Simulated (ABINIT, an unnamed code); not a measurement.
# How the form of the self-energy moves the gap of Ge2Sb2Te5 (P-3m1)

How much does the gap of Ge2Sb2Te5 (P-3m1) depend on the approximation to the self-energy?

Program: ABINIT 10.8.3. Level of theory: PBE and many-body steps on it, plane waves. Results are calculated unless marked as measured.

### 1. Starting point

The structure is trigonal, space group P-3m1 (No. 164). Conventional cell: a = 4.294 Å, b = 4.294 Å, c = 17.101 Å, α = 90.00°, β = 90.00°, γ = 120.00°. Ge has 6 Te at 3.00 to 3.04 Å nearest. Nearest to Sb lie 6 Te at 3.01 to 3.20 Å. Nearest to Te lie 6 Ge at 3.04 Å. Nearest to Te lie 3 Ge at 3.00 Å and 3 Sb at 3.20 Å. Nearest to Te lie 3 Sb at 3.01 Å. Farther neighbours and most contacts between anions are not listed.

The cell and positions are those that the Materials Project relaxed with its own functionals (PBE, PBE+U or r2SCAN), kept fixed. Spin-orbit coupling is left out unless a step names it.

### 2. Empty states on the mesh, 3×3×1 mesh, 333 bands

This step: ABINIT 10.8.3; DFT, PBE, plane waves, norm-conserving pseudopotentials.

The sums over transitions need many empty states on a uniform mesh; this step solves for them.

run.abi reads:

```
acell 3*1.0 Angstrom
rprim 
  4.294064424821 -0.000000000005 0.000000000000
  -2.147032212406 3.718768877384 0.000000000000
  0.000000000000 0.000000000000 17.101346000000
ntypat 3
znucl 32 51 52
natom 9
typat 1 1 2 2 3 3 3 3 3
xred 
  0.333333333333 0.666666666667 0.897105000000
  0.666666666667 0.333333333333 0.102895000000
  0.000000000000 0.000000000000 0.679932000000
  0.000000000000 0.000000000000 0.320068000000
  0.000000000000 0.000000000000 0.000000000000
  0.666666666667 0.333333333333 0.798458000000
  0.333333333333 0.666666666667 0.201542000000
  0.333333333333 0.666666666667 0.580108000000
  0.666666666667 0.333333333333 0.419892000000
pp_dirpath "pseudos"
pseudos "Ge.upf, Sb.upf, Te.upf"
ecut 56
ngkpt 3 3 1
nshiftk 1
shiftk 0 0 0
kptopt 1
chksymbreak 0
iscf -2
irdden 1
istwfk *1
nband 333
nbdbuf 30
tolwfr 1e-09
nstep 60
prtvol 0
indata_prefix "in"
outdata_prefix "out"
tmpdata_prefix "tmp"
```

Command:

```
OMP_NUM_THREADS=1 mpirun -n 3 abinit run.abi > log
```

Numbers of over 12 decimals in the logs are rounded to 6 here.

Log:

```text
.Version 10.8.3 of ABINIT. v10.8.2 released Aug 2026.

 Symmetries : space group P-3 m 1 (#164); Bravais hP (primitive hexag.)
[... echo of the input left out ...]
== DATASET  1 ==================================================================
-   mpi_nproc: 3, omp_nthreads: 1 (-1 if OMP is not activated)

--- !DatasetInfo
iteration_state: {dtset: 1, }
dimensions: {natom: 9, nkpt: 3, mband: 333, nsppol: 1, nspinor: 1, nspden: 1, mpw: 37003, }
cutoff_energies: {ecut:  56.0, pawecutdg:  -1.0, }
[...]
1.67154    1.68139    1.69265    1.69265    1.69589    1.69947    1.70250    1.70250
   1.71146    1.71146    1.72878    1.72878    1.73253    1.74103    1.74222    1.74610
   1.74610    1.75665    1.75683    1.76353    1.77851
 prteigrs : prtvol=0 or 1, do not print more k-points.

== END DATASET(S) ==============================================================
================================================================================

 -outvars: echo values of variables after computation  --------
            nband         333
             nkpt           3
          spgroup         164
 [... the other variables as echoed above ...]

 Calculation completed.
```

The job ended after 13 min (3 MPI ranks of Arm Neoverse V2, shared host; peak memory 1.2 GiB).

Numbers from this step:

| Item | Value |
| --- | --- |
| gap | 0.2751 eV |
| k of the valence top | 0, 0, 0 |
| k of the conduction bottom | 0, 0, 0 |
| least direct gap | 0.2751 eV |
| k points computed | 3 |
| lowest point of the top converged band, above the valence top | 37.28 eV |

On this mesh the gap is 0.275 eV.

The density comes from a self-consistent run that is not shown.

### 3. Screening, 3×3×1 mesh, 186 bands, screening to 114.3 eV

The RPA dielectric matrix is built and inverted for each q.

This step: RPA screening on PBE, plane waves, norm-conserving pseudopotentials.

run.abi, as its differences from that of step 2:

```diff
@@ -27,10 +27,11 @@
 chksymbreak 0
-iscf -2
-irdden 1
 istwfk *1
-nband 333
-nbdbuf 30
-tolwfr 1e-09
-nstep 60
-prtvol 0
+occopt 1
+irdwfk 1
+optdriver 3
+nband 186
+ecuteps 4.2
+inclvkb 2
+awtr 1
+symchi 1
 indata_prefix "in"
```

Command:

```
OMP_NUM_THREADS=1 mpirun -n 4 abinit run.abi > log
```

Log:

```text
.Version 10.8.3 of ABINIT. v10.8.2 released Aug 2026.

 Symmetries : space group P-3 m 1 (#164); Bravais hP (primitive hexag.)
[... echo of the input left out ...]
== DATASET  1 ==================================================================
-   mpi_nproc: 4, omp_nthreads: 1 (-1 if OMP is not activated)

--- !DatasetInfo
iteration_state: {dtset: 1, }
dimensions: {natom: 9, nkpt: 3, mband: 186, nsppol: 1, nspinor: 1, nspden: 1, mpw: 37003, }
cutoff_energies: {ecut:  56.0, pawecutdg:  -1.0, }
electrons: {nelect:   2.10000000E+02, charge:   0.00000000E+00, occopt:   1.00000000E+00, tsmear:   1.00000000E-02, }

 SCREENING: Calculation of the susceptibility and dielectric matrices

 Based on a program developped by R.W. Godby, V. Olevano, G. Onida, and L. Reining.
 Incorporated in ABINIT by V. Olevano, G.-M. Rignanese, and M. Torrent.
.Using double precision arithmetic ; gwpc =  8

[... cell and pseudopotentials left out ...]
--------------------------------------------------------------------------------

 ==== K-mesh for the wavefunctions ====
 Number of points in the irreducible wedge :     3
[... list of points left out ...]
 Together with 12 symmetry operations and time-reversal symmetry
 yields     9 points in the full Brillouin Zone.

 ==== Q-mesh for the screening function ====
 Number of points in the irreducible wedge :     3
[... list of points left out ...]
 Together with 12 symmetry operations and time-reversal symmetry
 yields     9 points in the full Brillouin Zone.

 setmesh: FFT mesh size selected  =    32x   32x  144
          total number of points  =       147456

 vcoul_init : cutoff-mode = AUXILIARY_FUNCTION
 q-points for optical limit:   1
     1)      0.000010    0.000020    0.000030

- screening: taking advantage of time-reversal symmetry
- Maximum band index for partially occupied states nbvw = 105
- Remaining bands to be divided among processors   nbcw = 81
- Number of bands treated by each node ~20

 Number of electrons calculated from density =  210.0000; Expected =  210.0000
 average of density, n =  0.113953
 r_s =    1.2796
 omega_plasma =   32.5625 [eV]

 calculating chi0 at frequencies [eV] :
  1    0.000000E+00    0.000000E+00
  2    0.000000E+00    3.256251E+01

--------------------------------------------------------------------------------
  q-point number  1        q = ( 0.000000, 0.000000, 0.000000) [r.l.u.]
--------------------------------------------------------------------------------
[... chi0 elements left out ...]
 For q-point:  0.000010 0.000020 0.000030
  dielectric constant = 567.9558
  dielectric constant without local fields = 624.5996

  Average fulfillment of the sum rule on Im[epsilon] for q-point    1 :     25.41  [%]
[... wings left out ...]
  q-point number  2        q = ( 0.333333, 0.000000, 0.000000) [r.l.u.]
--------------------------------------------------------------------------------
[... chi0 elements left out ...]
  Average fulfillment of the sum rule on Im[epsilon] for q-point    2 :     23.27  [%]

 [... 1 further q-points ...]
```

It took 7.8 min on 4 MPI ranks; peak memory 7.3 GiB; 31 min of CPU time.

This step gave:

| Property | Result |
| --- | --- |
| ε∞ with local fields, on this mesh, along the program's q direction | 568.0 |
| the same without local fields | 624.6 |
| plasma frequency | 32.56 eV |
| plane waves in the screening matrix | 761 |

Local fields lower ε∞ by 9 %. The value itself is an artefact of the mesh, where one narrow direct gap carries too much weight.

### 4. G0W0, Godby-Needs plasmon pole

The self-energy is evaluated for the states that the input lists, and the levels follow from it, in one-shot runs by the linearised quasiparticle equation.

This step: G0W0 on PBE, plane waves, norm-conserving pseudopotentials.

run.abi, as its differences from that of step 3:

```diff
@@ -30,8 +30,15 @@
 irdwfk 1
-optdriver 3
+optdriver 4
 nband 186
+gwcalctyp 0
+ecutsigx 56
+symsigma 1
+nkptgw 1
+kptgw 
+  0.0000000000 0.0000000000 0.0000000000
+bdgw 
+  104 107
 ecuteps 4.2
-inclvkb 2
-awtr 1
-symchi 1
+irdscr 1
+ppmodel 1
 indata_prefix "in"
```

Log:

```text
.Version 10.8.3 of ABINIT. v10.8.2 released Aug 2026.

 Symmetries : space group P-3 m 1 (#164); Bravais hP (primitive hexag.)
[... echo of the input left out ...]
== DATASET  1 ==================================================================
-   mpi_nproc: 4, omp_nthreads: 1 (-1 if OMP is not activated)

--- !DatasetInfo
iteration_state: {dtset: 1, }
dimensions: {natom: 9, nkpt: 3, mband: 186, nsppol: 1, nspinor: 1, nspden: 1, mpw: 37003, }
cutoff_energies: {ecut:  56.0, pawecutdg:  -1.0, }
electrons: {nelect:   2.10000000E+02, charge:   0.00000000E+00, occopt:   1.00000000E+00, tsmear:   1.00000000E-02, }

 SIGMA: Calculation of the GW corrections

 Based on a program developped by R.W. Godby, V. Olevano, G. Onida, and L. Reining.
 Incorporated in ABINIT by V. Olevano, G.-M. Rignanese, and M. Torrent.
.Using double precision arithmetic ; gwpc =  8

[... cell and pseudopotentials left out ...]
--------------------------------------------------------------------------------

 ==== K-mesh for the wavefunctions ====
 Number of points in the irreducible wedge :     3
[... list of points left out ...]
 Together with 12 symmetry operations and time-reversal symmetry
 yields     9 points in the full Brillouin Zone.

 ==== Q-mesh for screening function ====
 Number of points in the irreducible wedge :     3
[... list of points left out ...]
 Together with 12 symmetry operations and time-reversal symmetry
 yields     9 points in the full Brillouin Zone.

 vcoul_init : cutoff-mode = AUXILIARY_FUNCTION
 q-points for optical limit:   1
     1)      0.000010    0.000020    0.000030
 setmesh: FFT mesh size selected  =    48x   48x  225
          total number of points  =       518400

 Number of electrons calculated from density =  210.0000; Expected =  210.0000
 average of density, n =  0.113953
 r_s =    1.2796
 omega_plasma =   32.5625 [eV]

 === KS Band Gaps ===
  >>>> For spin  1
   Minimum direct gap =   0.2753 [eV], located at k-point      :   0.0000  0.0000  0.0000
   Fundamental gap    =   0.2753 [eV], Top of valence bands at :   0.0000  0.0000  0.0000
                                       Bottom of conduction at :   0.0000  0.0000  0.0000
 SIGMA fundamental parameters:
 PLASMON POLE MODEL  1
 number of plane-waves for SigmaX                37003
 number of plane-waves for SigmaC and W            761
 number of plane-waves for wavefunctions         37003
 number of bands                                   186
 number of independent spin polarizations            1
 number of spinorial components                      1
 number of k-points in IBZ                           3
 number of q-points in IBZ                           3
 number of symmetry operations                      12
 number of k-points in BZ                            9
 number of q-points in BZ                            9
 number of frequencies for dSigma/dE                 9
 frequency step for dSigma/dE [eV]                0.25
 number of omega for Sigma on real axis              0
 max omega for Sigma on real axis  [eV]           0.00
 zcut for avoiding poles [eV]                     0.10

 EPSILON^-1 parameters (SCR file):
 dimension of the eps^-1 matrix on file            761
 dimension of the eps^-1 matrix used               761
 number of plane-waves for wavefunctions         37003
 number of bands                                   186
 number of q-points in IBZ                           3
 number of frequencies                               2
 number of real frequencies                          1
 number of imag frequencies                          1

 matrix elements of self-energy operator (all in [eV])

 Perturbative Calculation

--- !SelfEnergy_ee
iteration_state: {dtset: 1, }
kpoint     : [   0.000,    0.000,    0.000, ]
spin       : 1
KS_gap     :    0.275
QP_gap     :    0.258
Delta_QP_KS:   -0.017
data: !SigmaeeData |
     Band     E0 <VxcDFT>   SigX SigC(E0)      Z dSigC/dE  Sig(E)    E-E0       E
      104   6.395 -12.915 -13.829   1.570   0.780  -0.281 -12.403   0.512   6.907
      105   7.239 -13.099 -13.759   1.409   0.783  -0.277 -12.513   0.587   7.826
      106   7.515 -11.704  -8.550  -2.428   0.783  -0.277 -11.135   0.569   8.084
      107   7.515 -11.704  -8.550  -2.428   0.783  -0.277 -11.135   0.569   8.084

== END DATASET(S) ==============================================================
================================================================================

 -outvars: echo values of variables after computation  --------
           etotal      0.0000000000E+00
            nband         186
             nkpt           3
          spgroup         164
 [... the other variables as echoed above ...]

 Calculation completed.
```

The job ended after 28 s (4 MPI ranks; peak memory 5.3 GiB).

Numbers from this step:

| Property | Result |
| --- | --- |
| G0W0 gap on the points computed | 0.258 eV |
| starting gap on the mesh | 0.2751 eV |
| k of the valence top | 0, 0, 0 |
| k of the conduction bottom | 0, 0, 0 |
| Z at the valence top | 0.783 |
| Z at the conduction bottom | 0.783 |
| least direct G0W0 gap on the computed points | 0.258 eV |

The gap on the mesh goes from 0.28 eV to 0.26 eV, a correction of −0.02 eV.

### 5. G0W0, Hybertsen-Louie plasmon pole

run.abi, as its differences from that of step 4:

```diff
@@ -42,3 +42,3 @@
 irdscr 1
-ppmodel 1
+ppmodel 2
 indata_prefix "in"
```

Log:

```text
.Version 10.8.3 of ABINIT. v10.8.2 released Aug 2026.

 Symmetries : space group P-3 m 1 (#164); Bravais hP (primitive hexag.)
[... echo of the input left out ...]
== DATASET  1 ==================================================================
-   mpi_nproc: 4, omp_nthreads: 1 (-1 if OMP is not activated)

--- !DatasetInfo
iteration_state: {dtset: 1, }
dimensions: {natom: 9, nkpt: 3, mband: 186, nsppol: 1, nspinor: 1, nspden: 1, mpw: 37003, }
cutoff_energies: {ecut:  56.0, pawecutdg:  -1.0, }
electrons: {nelect:   2.10000000E+02, charge:   0.00000000E+00, occopt:   1.00000000E+00, tsmear:   1.00000000E-02, }

 SIGMA: Calculation of the GW corrections

 Based on a program developped by R.W. Godby, V. Olevano, G. Onida, and L. Reining.
 Incorporated in ABINIT by V. Olevano, G.-M. Rignanese, and M. Torrent.
.Using double precision arithmetic ; gwpc =  8

[... cell and pseudopotentials left out ...]
--------------------------------------------------------------------------------

 ==== K-mesh for the wavefunctions ====
 Number of points in the irreducible wedge :     3
[... list of points left out ...]
 Together with 12 symmetry operations and time-reversal symmetry
 yields     9 points in the full Brillouin Zone.

 ==== Q-mesh for screening function ====
 Number of points in the irreducible wedge :     3
[... list of points left out ...]
 Together with 12 symmetry operations and time-reversal symmetry
 yields     9 points in the full Brillouin Zone.

 vcoul_init : cutoff-mode = AUXILIARY_FUNCTION
 q-points for optical limit:   1
     1)      0.000010    0.000020    0.000030
 setmesh: FFT mesh size selected  =    48x   48x  225
          total number of points  =       518400

 Number of electrons calculated from density =  210.0000; Expected =  210.0000
[...]
number of k-points in IBZ                           3
 number of q-points in IBZ                           3
 number of symmetry operations                      12
 number of k-points in BZ                            9
 number of q-points in BZ                            9
 number of frequencies for dSigma/dE                 9
 frequency step for dSigma/dE [eV]                0.25
 number of omega for Sigma on real axis              0
 max omega for Sigma on real axis  [eV]           0.00
 zcut for avoiding poles [eV]                     0.10

 EPSILON^-1 parameters (SCR file):
 dimension of the eps^-1 matrix on file            761
 dimension of the eps^-1 matrix used               761
 number of plane-waves for wavefunctions         37003
 number of bands                                   186
 number of q-points in IBZ                           3
 number of frequencies                               2
 number of real frequencies                          1
 number of imag frequencies                          1

 matrix elements of self-energy operator (all in [eV])

 Perturbative Calculation

--- !SelfEnergy_ee
iteration_state: {dtset: 1, }
kpoint     : [   0.000,    0.000,    0.000, ]
spin       : 1
KS_gap     :    0.275
QP_gap     :    0.216
Delta_QP_KS:   -0.059
data: !SigmaeeData |
     Band     E0 <VxcDFT>   SigX SigC(E0)      Z dSigC/dE  Sig(E)    E-E0       E
      104   6.395 -12.915 -13.829   1.382   0.870  -0.149 -12.508   0.408   6.802
      105   7.239 -13.099 -13.759   1.297   0.872  -0.147 -12.544   0.555   7.794
      106   7.515 -11.704  -8.550  -2.586   0.872  -0.147 -11.208   0.496   8.010
      107   7.515 -11.704  -8.550  -2.586   0.872  -0.147 -11.208   0.496   8.010

== END DATASET(S) ==============================================================
================================================================================

 -outvars: echo values of variables after computation  --------
           etotal      0.0000000000E+00
            nband         186
             nkpt           3
          spgroup         164
 [... the other variables as echoed above ...]

 Calculation completed.
```

The job ended after 28 s (4 MPI ranks; peak memory 5.3 GiB; 1.9 min of CPU time).

This step gave:

```yaml
g0w0_gap_on_the_points_computed: 0.2160 eV
starting_gap_on_the_mesh: 0.2751 eV
k_of_the_valence_top: 0, 0, 0
k_of_the_conduction_bottom: 0, 0, 0
z_at_the_valence_top: 0.872
z_at_the_conduction_bottom: 0.872
least_direct_g0w0_gap_on_the_computed_points: 0.2160 eV
```

Against G0W0 in ABINIT (3×3×1 mesh, 186 bands, screening to 114.3 eV, Godby-Needs plasmon pole), the gap moves by −0.042 eV.

(Continued in part 2 of 2.)

[Paths, hosts, dates, memory and timing lines, banners, echoed tables and standing remarks are left out of the program output.]

[Logs are printed without paths, hosts, clocks, repeated set-up lines and the standing remarks that a program may print on its own settings, such as how far it seeks lower states.]

[Runs of the session that timed out or met a known fault of the program may be left out.]

[Hosts, paths, dates, database ids (printed as entryN), source tags and the programs' standing remarks are cut or masked in the printed files.]

[G0W0 gaps are taken among the corrected bands and points alone; a level outside them can change the order at an edge.]

[Where the unnamed code stands beside ABINIT at settings called matched, ABINIT's density can come from a denser mesh and the files from another edition; pairs whose starting gaps differed by over 0.03 eV were left out, so agreement reads better than it is.]
